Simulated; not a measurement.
# Tc of GePt (Pnma) from its phonons

What Tc do the phonons of GePt (Pnma) give, and how does it depend on μ*? The cell shown first is a relaxed one, from steps not shown here.

Program: an electronic-structure code. Level of theory: DFT PBE, scalar-relativistic, plane waves, PAW; PAW set soft_1. Results are calculated unless marked as measured.

Experimental background.

“Strong Electron-Phonon Coupling Superconductivity Induced by a Low-lying Phonon in IrGe” (2018, arxiv:1803.07238) quotes from earlier work for PtGe (bulk crystal): superconducting transition temperature (previously reported Tc) 0.4 K.

**1. The cell after earlier relaxation steps**

Symmetry: Pnma, No. 62, orthorhombic system. Conventional cell: a = 5.811 Å, b = 3.768 Å, c = 6.163 Å, α = 90.00°, β = 90.00°, γ = 90.00°. Ge has 6 Pt at 2.51 to 2.71 Å nearest. Pt has 6 Ge at 2.51 to 2.71 Å nearest. Farther neighbours are not listed.

As a file:

```cif
data_structure
_symmetry_space_group_name_H-M 'P 1'
_symmetry_Int_Tables_number 1
_cell_length_a 5.8106
_cell_length_b 3.7684
_cell_length_c 6.1629
_cell_angle_alpha 90.000
_cell_angle_beta 90.000
_cell_angle_gamma 90.000
_cell_volume 134.95
loop_
_atom_site_label
_atom_site_type_symbol
_atom_site_fract_x
_atom_site_fract_y
_atom_site_fract_z
_atom_site_occupancy
Ge1 Ge 0.18621 0.25000 0.58914 1
Ge2 Ge 0.31379 0.75000 0.08914 1
Ge3 Ge 0.68621 0.25000 0.91086 1
Ge4 Ge 0.81379 0.75000 0.41086 1
Pt5 Pt 0.99791 0.25000 0.19212 1
Pt6 Pt 0.50209 0.75000 0.69212 1
Pt7 Pt 0.49791 0.25000 0.30788 1
Pt8 Pt 0.00209 0.75000 0.80788 1
```

**2. Resistivity: q 2×3×2, k 6×9×4, scattering 8×12×8**

The run that gives the couplings also evaluates McMillan's and Allen and Dynes's formulas and, where asked, the Eliashberg equations, over a range of μ*.

Contents of input.yaml:

```yaml
crystal:
  lattice:
    - [5.8106294146, 0.0, 0.0]
    - [0.0, 3.7683646212, 0.0]
    - [0.0, 0.0, 6.1629490459]
  atoms:
    - { symbol: Ge, position: [0.1862134098, 0.25, 0.5891374101] }
    - { symbol: Ge, position: [0.3137865902, 0.75, 0.0891374101] }
    - { symbol: Ge, position: [0.6862134098, 0.25, 0.9108625899] }
    - { symbol: Ge, position: [0.8137865902, 0.75, 0.4108625899] }
    - { symbol: Pt, position: [0.9979138969, 0.25, 0.1921197429] }
    - { symbol: Pt, position: [0.5020861031, 0.75, 0.6921197429] }
    - { symbol: Pt, position: [0.4979138969, 0.25, 0.3078802571] }
    - { symbol: Pt, position: [0.0020861031, 0.75, 0.8078802571] }
kpoints:
  mp_grid: { grid: [6, 9, 4] }
hamiltonian:
  xc: pbe
  pseudopotentials: { kind: paw, paw: { folder: soft_1 } }
scf:
  occupations: { method: methfessel_paxton, width: 0.2 }
output:
  eigenvalues: true
phonons:
  method: dfpt
  qmesh: [2, 3, 2]
  temperatures: { t_max: 1000, t_step: 50 }
  qpath:
    path:
      - [[0.0, 0.0, 0.0], [0.5, 0.0, 0.0], [0.5, 0.5, 0.0], [0.0, 0.5, 0.0], [0.0, 0.0, 0.0], [0.0, 0.0, 0.5], [0.5, 0.0, 0.5], [0.5, 0.5, 0.5], [0.0, 0.5, 0.5], [0.0, 0.0, 0.5]]
      - [[0.5, 0.0, 0.0], [0.5, 0.0, 0.5]]
    npoints: 6
  electrical_resistivity:
    mesh: [8, 12, 8]
    temperatures: [20.0, 50.0, 80.0, 100.0, 150.0, 200.0, 273.0, 300.0, 400.0, 500.0, 600.0, 800.0]
  superconductivity: { mesh: [8, 12, 8] }
```

Run with:

```
$ dft run input.yaml --threads 16 --pin off --max-ram 92160MiB --backend cuda --events-out ev --progress --plain --runs-dir out --max-vram 78GiB
```

Numbers of over 12 decimals in the logs are rounded to 6 here.

The program printed:

```text
Warning: phonons: the dynamical matrix that this run interpolates holds no multipole term above the dipole-dipole one, and a site of this crystal is no centre of inversion, so its interpolated transverse optical and acoustic branches and sound speeds can stay off near Gamma, and the density of states and the thermodynamics with them. What a run solves at a wave vector of phonons.qpoints, Gamma apart, where the deck admits one, is free of this, and under fd what a larger phonons.supercell samples
Engine: dft, aarch64-unknown-linux-gnu
Pseudopotentials: kind: paw
Pseudopotential: Ge, paw, valence charge 14, recommended cutoff 420 eV (normal), soft_1/Ge.paw
Pseudopotential: Pt, paw, valence charge 18, recommended cutoff 420 eV (normal), soft_1/Pt.paw
Functional definition: PBE
  parameter kappa = 0.804
  parameter beta = 0.066725
  exchange = pbe_x(kappa = kappa, mu = beta*pi^2/3)
  correlation = pbe_c(beta = beta)
[...]
Crystal: 8 atoms, lattice volume = 134.947 Å³
Basis set: ecut = 420 eV, 2623 PW (Γ), exchange–correlation on 80×60×96 points (8 copies of the dense FFT grid, shifted against one another)
Bands: 77, of which v1, the nominal top of the filled ones, is band 64 counted from 1 (63 counted from 0)
Symmetry: 8 space group operations
k-points: 60 of 216
Non-local potential: Ge, projectors of the file, l = 0: 2, l = 1: 2, l = 2: 3, l = 3: 1
Non-local potential: Pt, projectors of the file, l = 0: 3, l = 1: 2, l = 2: 2, l = 3: 1
PAW form: soft (Blöchl's): semilocal exchange-correlation on the pseudo side does not see the compensation charge
PAW one-centre angular grid: Ge, 590 points (default); XC on 64 Gauss nodes
PAW one-centre angular grid: Pt, 590 points (default); XC on 64 Gauss nodes
Initial density: superposition of atomic densities (chi_scale 0.1, normalization cell, long waves kept (reshape's long-wave potential 0.00 eV rms))
Initial wavefunctions: pseudopotential atomic-orbital guess
[...]
Functional: x = pbe(κ = 0.804, μ = 0.219515), c = pbe(β = 0.066725)
SCF iter   1: F=—  HF=-67286.376314 eV  |F-HF|=—  |Δ(HF+E_count)|=         —  Δρ=1.01e-1  dr2=1.86e1  ethr=3.10e-3  ⟨swp⟩=4.9  Hψ=14332  notcnv=0
preconditioner: auto → Kerker (q_TF=auto, 2.704 Å⁻¹)  [metal: Δε(μ)=0.037 eV  Ē_g=17.355 eV  σ=0.200 eV  W_gap=0.15  n_scr=42 (ndim 8)  ℏωp=31.3 eV  f_vac=0.000  D(μ)=3.23/eV (n_scr^D=20)]
SCF iter   2: F=—  HF=-67283.511955 eV  |F-HF|=—  |Δ(HF+E_count)|=    2.86e0  S|Δr|=    0.00e0  Δρ=5.13e-2  dr2=4.94e0  ethr=3.10e-3  ⟨swp⟩=2.0  Hψ=6950  notcnv=0  defer=300
[...]
SCF iter  13: F=-67282.516963 eV  HF=-67282.516963 eV  |F-HF|=1.46e-11  |Δ(HF+E_count)|=  1.46e-11  S|Δr|=    0.00e0  Δρ=3.16e-8  dr2=1.99e-12  ethr=1.00e-12  ⟨swp⟩=10.8  Hψ=20670  notcnv=0
SCF 1 converged in 13 iterations: F = -67282.516963 eV  dr2 = 1.99e-12
  greatest PAW one-centre occupation: 1.000 electrons in one spin orbital (limit 2), on the Pt atom at site 7 (counted from 0), in its partial waves of l = 0
[...]
iter 1 solved again at ethr=5.85e-8 eV; its pass at ethr=3.10e-3 eV (dr2=7.48e-5 eV) is discarded
SCF iter   1: F=—  HF=-67282.516421 eV  |F-HF|=—  |Δ(HF+E_count)|=         —  Δρ=4.46e-7  dr2=1.93e-10  ethr=5.85e-8  ⟨swp⟩=3.3  Hψ=25618  notcnv=0
eigensolver tolerance schedule: the retry pair's looser diagonalisation over-reported the residual by 387167.15 of it (diagonalisation noise at an unbounded share of the residual, at the tolerance the schedule requests for it); recorded, not acted on — ethr = c·dr2/N_el stays at c = 1.0e-1
preconditioner: auto → Kerker (q_TF=auto, 2.704 Å⁻¹)  [metal: Δε(μ)=0.021 eV  Ē_g=17.124 eV  σ=0.200 eV  W_gap=0.09  n_scr=42 (ndim 8)  ℏωp=31.3 eV  f_vac=0.003  D(μ)=1.92/eV (n_scr^D=8)]
SCF iter   2: F=—  HF=-67282.516963 eV  |F-HF|=—  |Δ(HF+E_count)|=   5.42e-4  S|Δr|=    0.00e0  Δρ=2.05e-7  dr2=4.02e-11  ethr=1.00e-12  ⟨swp⟩=3.8  Hψ=12556  notcnv=0
[...]
SCF iter   4: F=-67282.516963 eV  HF=-67282.516963 eV  |F-HF|=1.46e-11  |Δ(HF+E_count)|=  4.37e-11  S|Δr|=    0.00e0  Δρ=7.97e-8  dr2=6.27e-12  ethr=1.00e-12  ⟨swp⟩=2.0  Hψ=8451  notcnv=0
SCF 2 converged in 4 iterations: F = -67282.516963 eV  dr2 = 6.27e-12
[...]
SCF 3 converged in 13 iterations: F = -67282.516963 eV  dr2 = 2.00e-12
[...]
SCF converged after 13 iterations
[...]
mean free path at 50 K (of a tensor a third of its trace): 89.9 nm by what each carries, 75.9 by the Fermi surface alone
  Hall coefficient in a weak field at 50 K (a third of the trace): 7.119e-11 m³/C (as a tensor it moves by 28.5 % between the two finest meshes); by each state's relaxation time: 5.034e-11 m³/C; by a constant relaxation time: 6.057e-11 m³/C
  mean free path at 80 K (of a tensor a third of its trace): 39.5 nm by what each carries, 34.8 by the Fermi surface alone
  Hall coefficient in a weak field at 80 K (a third of the trace): 7.060e-11 m³/C (as a tensor it moves by 26.3 % between the two finest meshes); by each state's relaxation time: 5.038e-11 m³/C; by a constant relaxation time: 5.988e-11 m³/C
  mean free path at 100 K (of a tensor a third of its trace): 28.8 nm by what each carries, 25.7 by the Fermi surface alone
  Hall coefficient in a weak field at 100 K (a third of the trace): 6.742e-11 m³/C (as a tensor it moves by 25.8 % between the two finest meshes); by each state's relaxation time: 4.826e-11 m³/C; by a constant relaxation time: 5.969e-11 m³/C
  mean free path at 150 K (of a tensor a third of its trace): 17.5 nm by what each carries, 15.7 by the Fermi surface alone
  Hall coefficient in a weak field at 150 K (a third of the trace): 6.244e-11 m³/C (as a tensor it moves by 25.4 % between the two finest meshes); by each state's relaxation time: 4.481e-11 m³/C; by a constant relaxation time: 5.962e-11 m³/C
  mean free path at 200 K (of a tensor a third of its trace): 12.6 nm by what each carries, 11.4 by the Fermi surface alone
  Hall coefficient in a weak field at 200 K (a third of the trace): 6.024e-11 m³/C (as a tensor it moves by 25.3 % between the two finest meshes); by each state's relaxation time: 4.330e-11 m³/C; by a constant relaxation time: 5.981e-11 m³/C
  mean free path at 273 K (of a tensor a third of its trace): 9.07 nm by what each carries, 8.21 by the Fermi surface alone
  Hall coefficient in a weak field at 273 K (a third of the trace): 5.895e-11 m³/C (as a tensor it moves by 25.2 % between the two finest meshes); by each state's relaxation time: 4.253e-11 m³/C; by a constant relaxation time: 6.032e-11 m³/C
  mean free path at 300 K (of a tensor a third of its trace): 8.22 nm by what each carries, 7.44 by the Fermi surface alone
  Hall coefficient in a weak field at 300 K (a third of the trace): 5.877e-11 m³/C (as a tensor it moves by 25.1 % between the two finest meshes); by each state's relaxation time: 4.249e-11 m³/C; by a constant relaxation time: 6.058e-11 m³/C
  mean free path at 400 K (of a tensor a third of its trace): 6.10 nm by what each carries, 5.53 by the Fermi surface alone
  Hall coefficient in a weak field at 400 K (a third of the trace): 5.884e-11 m³/C (as a tensor it moves by 24.7 % between the two finest meshes); by each state's relaxation time: 4.301e-11 m³/C; by a constant relaxation time: 6.178e-11 m³/C
  mean free path at 500 K (of a tensor a third of its trace): 4.85 nm by what each carries, 4.40 by the Fermi surface alone
  Hall coefficient in a weak field at 500 K (a third of the trace): 5.966e-11 m³/C (as a tensor it moves by 24.2 % between the two finest meshes); by each state's relaxation time: 4.421e-11 m³/C; by a constant relaxation time: 6.333e-11 m³/C
  mean free path at 600 K (of a tensor a third of its trace): 4.03 nm by what each carries, 3.65 by the Fermi surface alone
  Hall coefficient in a weak field at 600 K (a third of the trace): 6.087e-11 m³/C (as a tensor it moves by 23.7 % between the two finest meshes); by each state's relaxation time: 4.581e-11 m³/C; by a constant relaxation time: 6.515e-11 m³/C
  mean free path at 800 K (of a tensor a third of its trace): 3.00 nm by what each carries, 2.72 by the Fermi surface alone
  Hall coefficient in a weak field at 800 K (a third of the trace): 6.400e-11 m³/C (as a tensor it moves by 22.7 % between the two finest meshes); by each state's relaxation time: 4.961e-11 m³/C; by a constant relaxation time: 6.942e-11 m³/C
  the resistivity times a path that all electrons share, by the Fermi surface of the deck's mesh alone (a third of the trace): 1.845e-15 Ω·m²
  not converged in the mesh (λ; λ_tr; the resistivity at 20 K by 6.18 %; the resistivity at 50 K by 3.77 %; the resistivity at 80 K by 3.54 %; the resistivity at 100 K by 3.47 %; the resistivity at 150 K by 3.33 %; the resistivity at 200 K by 3.24 %; the resistivity at 273 K by 3.25 %; the resistivity at 300 K by 3.31 %; the resistivity at 400 K by 3.59 %; the resistivity at 500 K by 3.88 %; the resistivity at 600 K  [...]
  vibrations of 12 cells: unjudged by the run; compare a larger repeat
  the changes of the potential over all sites missed a rigid shift's by 0.00 % (the site terms' by 0.26 %)
  at the force constants' own smearing the fine mesh and the k-points of their solves give squared frequencies that differ by 14.9 % of the larger at the most, at (0, 0, 0)
--- Superconductivity: potentials and phonons of a 2×3×2 supercell ---
           mesh         λ    ħω_log (meV)  μ* declared at (meV)
         8×12×8    0.3787           9.992               12.310
          4×6×4    0.3450          10.058               12.407
  λ by the species' shares of the modes' patterns: Ge 0.0966, Pt 0.2822
  with the Fermi level up to 29.9 meV (the hardest mode) off, states and modes as they are: density of states 1.0640 to 1.0909 /eV of one spin and cell, λ 0.3717 to 0.3861
  transition temperature on the deck's mesh (K), isotropic and anisotropic, restricted to the Fermi surface (FSR) and over the full bandwidth (FBW), and the last with the density of states resolved in a narrower window:
        μ*   McMillan   Allen–Dynes      iso. FSR      iso. FBW    aniso. FSR    aniso. FBW  narrow window
      0.08      0.576         0.586         0.532         0.531         0.612         0.611          0.611
      0.10      0.351         0.356         0.317         0.316         0.382         0.382          0.382
      0.12      0.192         0.195         0.171         0.171         0.221         0.221          0.221
      0.13      0.135         0.137         0.120         0.120         0.163         0.163          0.163
      0.14      0.091         0.092    none_found    none_found         0.117         0.117          0.117
      0.16      0.035         0.036    none_found    none_found    none_found    none_found     none_found
      0.20      0.002         0.002    none_found    none_found    none_found    none_found     none_found
  none_found: no transition down to 0.1 K
  isotope coefficients −∂ln Tc/∂ln M under μ* = 0.13, the force constants as they are, of the isotropic transitions restricted to the Fermi surface and over the full bandwidth: Ge -0.024 and -0.024, Pt 0.211 and 0.210
  gaps at the Fermi level over the full bandwidth under μ* = 0.1, 0.095 K: 0.032 to 0.084 meV
  gaps at the Fermi level over the full bandwidth under μ* = 0.13, 0.041 K: 0.012 to 0.037 meV
  not converged in the mesh (λ, the transition temperature): between neighbouring meshes, the two finest first, λ moves by 8.90 % and the anisotropic transition temperature over the full bandwidth at μ* = 0.13 by (not known); converged means that the two finest part by at most 2.00 % and 5.00 %
  vibrations of 12 cells: unjudged by the run; compare a larger repeat
  the changes of the potential over all sites missed a rigid shift's by 0.00 % (the site terms' by 0.26 %)
  at the force constants' own smearing the fine mesh and the k-points of their solves give squared frequencies that differ by 14.9 % of the larger at the most, at (0, 0, 0)
```

Wall time 2.3 min (1 × NVIDIA GB200 with 16 threads of Arm Neoverse V2, shared host); peak memory 7.4 GiB.

Numbers from this step:

```yaml
volume_per_atom: 16.87 Å³/atom
metallic_on_mesh: yes
gap_on_the_k_mesh: 0 eV
zero_point_energy: 0.1958 eV/cell
share_of_imaginary_modes_in_the_plain_interpolation_between_solved_wavevectors: 0
highest_frequency_solved_or_plainly_interpolated: 240.3 cm⁻¹
debye_temperature_second_moment: 269 K
resistivity_at_300_k: 25.58 μΩ cm, mean of the axes
coupling_constant_lambda: 0.3787
density_of_states_at_the_fermi_level: 1.075 states/eV a spin and cell
log_mean_phonon_energy_omega_log: 9.992 meV
transport_coupling_constant_lambda_tr: 0.4616, 0.37, 0.3879 (xx, yy, zz)
drude_plasma_energy: 4.091, 4.834, 4.119 eV (xx, yy, zz)
resistivity_times_mean_free_path: 19.16, 16.07, 20.12 × 10⁻¹⁶ Ω m² (xx, yy, zz)
second_moment_phonon_energy_omega: 12.31 meV
```

An empty cell: under 1 mK by a formula, or no transition down to the floor of the Eliashberg search. Transition temperatures:

```csv
μ*,McMillan Tc (K),Allen–Dynes Tc (K),isotropic Fermi-surface Tc (K),isotropic full bandwidth Tc (K),anisotropic Fermi-surface Tc (K),anisotropic full bandwidth Tc (K),anisotropic narrow window Tc (K)
0.08,0.576,0.586,0.532,0.531,0.612,0.611,0.611
0.1,0.351,0.356,0.317,0.316,0.382,0.382,0.382
0.12,0.192,0.195,0.171,0.171,0.221,0.221,0.221
0.13,0.135,0.137,0.12,0.12,0.163,0.163,0.163
0.14,0.0912,0.0923,-,-,0.117,0.117,0.117
0.16,0.0353,0.0357,-,-,-,-,-
0.2,0.00182,0.00183,-,-,-,-,-
```

(Part 1 of 2 ends here.)

[Logs are printed without paths, hosts, clocks, repeated set-up lines and the standing remarks that a program may print on its own settings, such as how far it seeks lower states.]

[Hosts, paths, dates, database ids (printed as entryN), source tags and the programs' standing remarks are cut or masked in the printed files.]
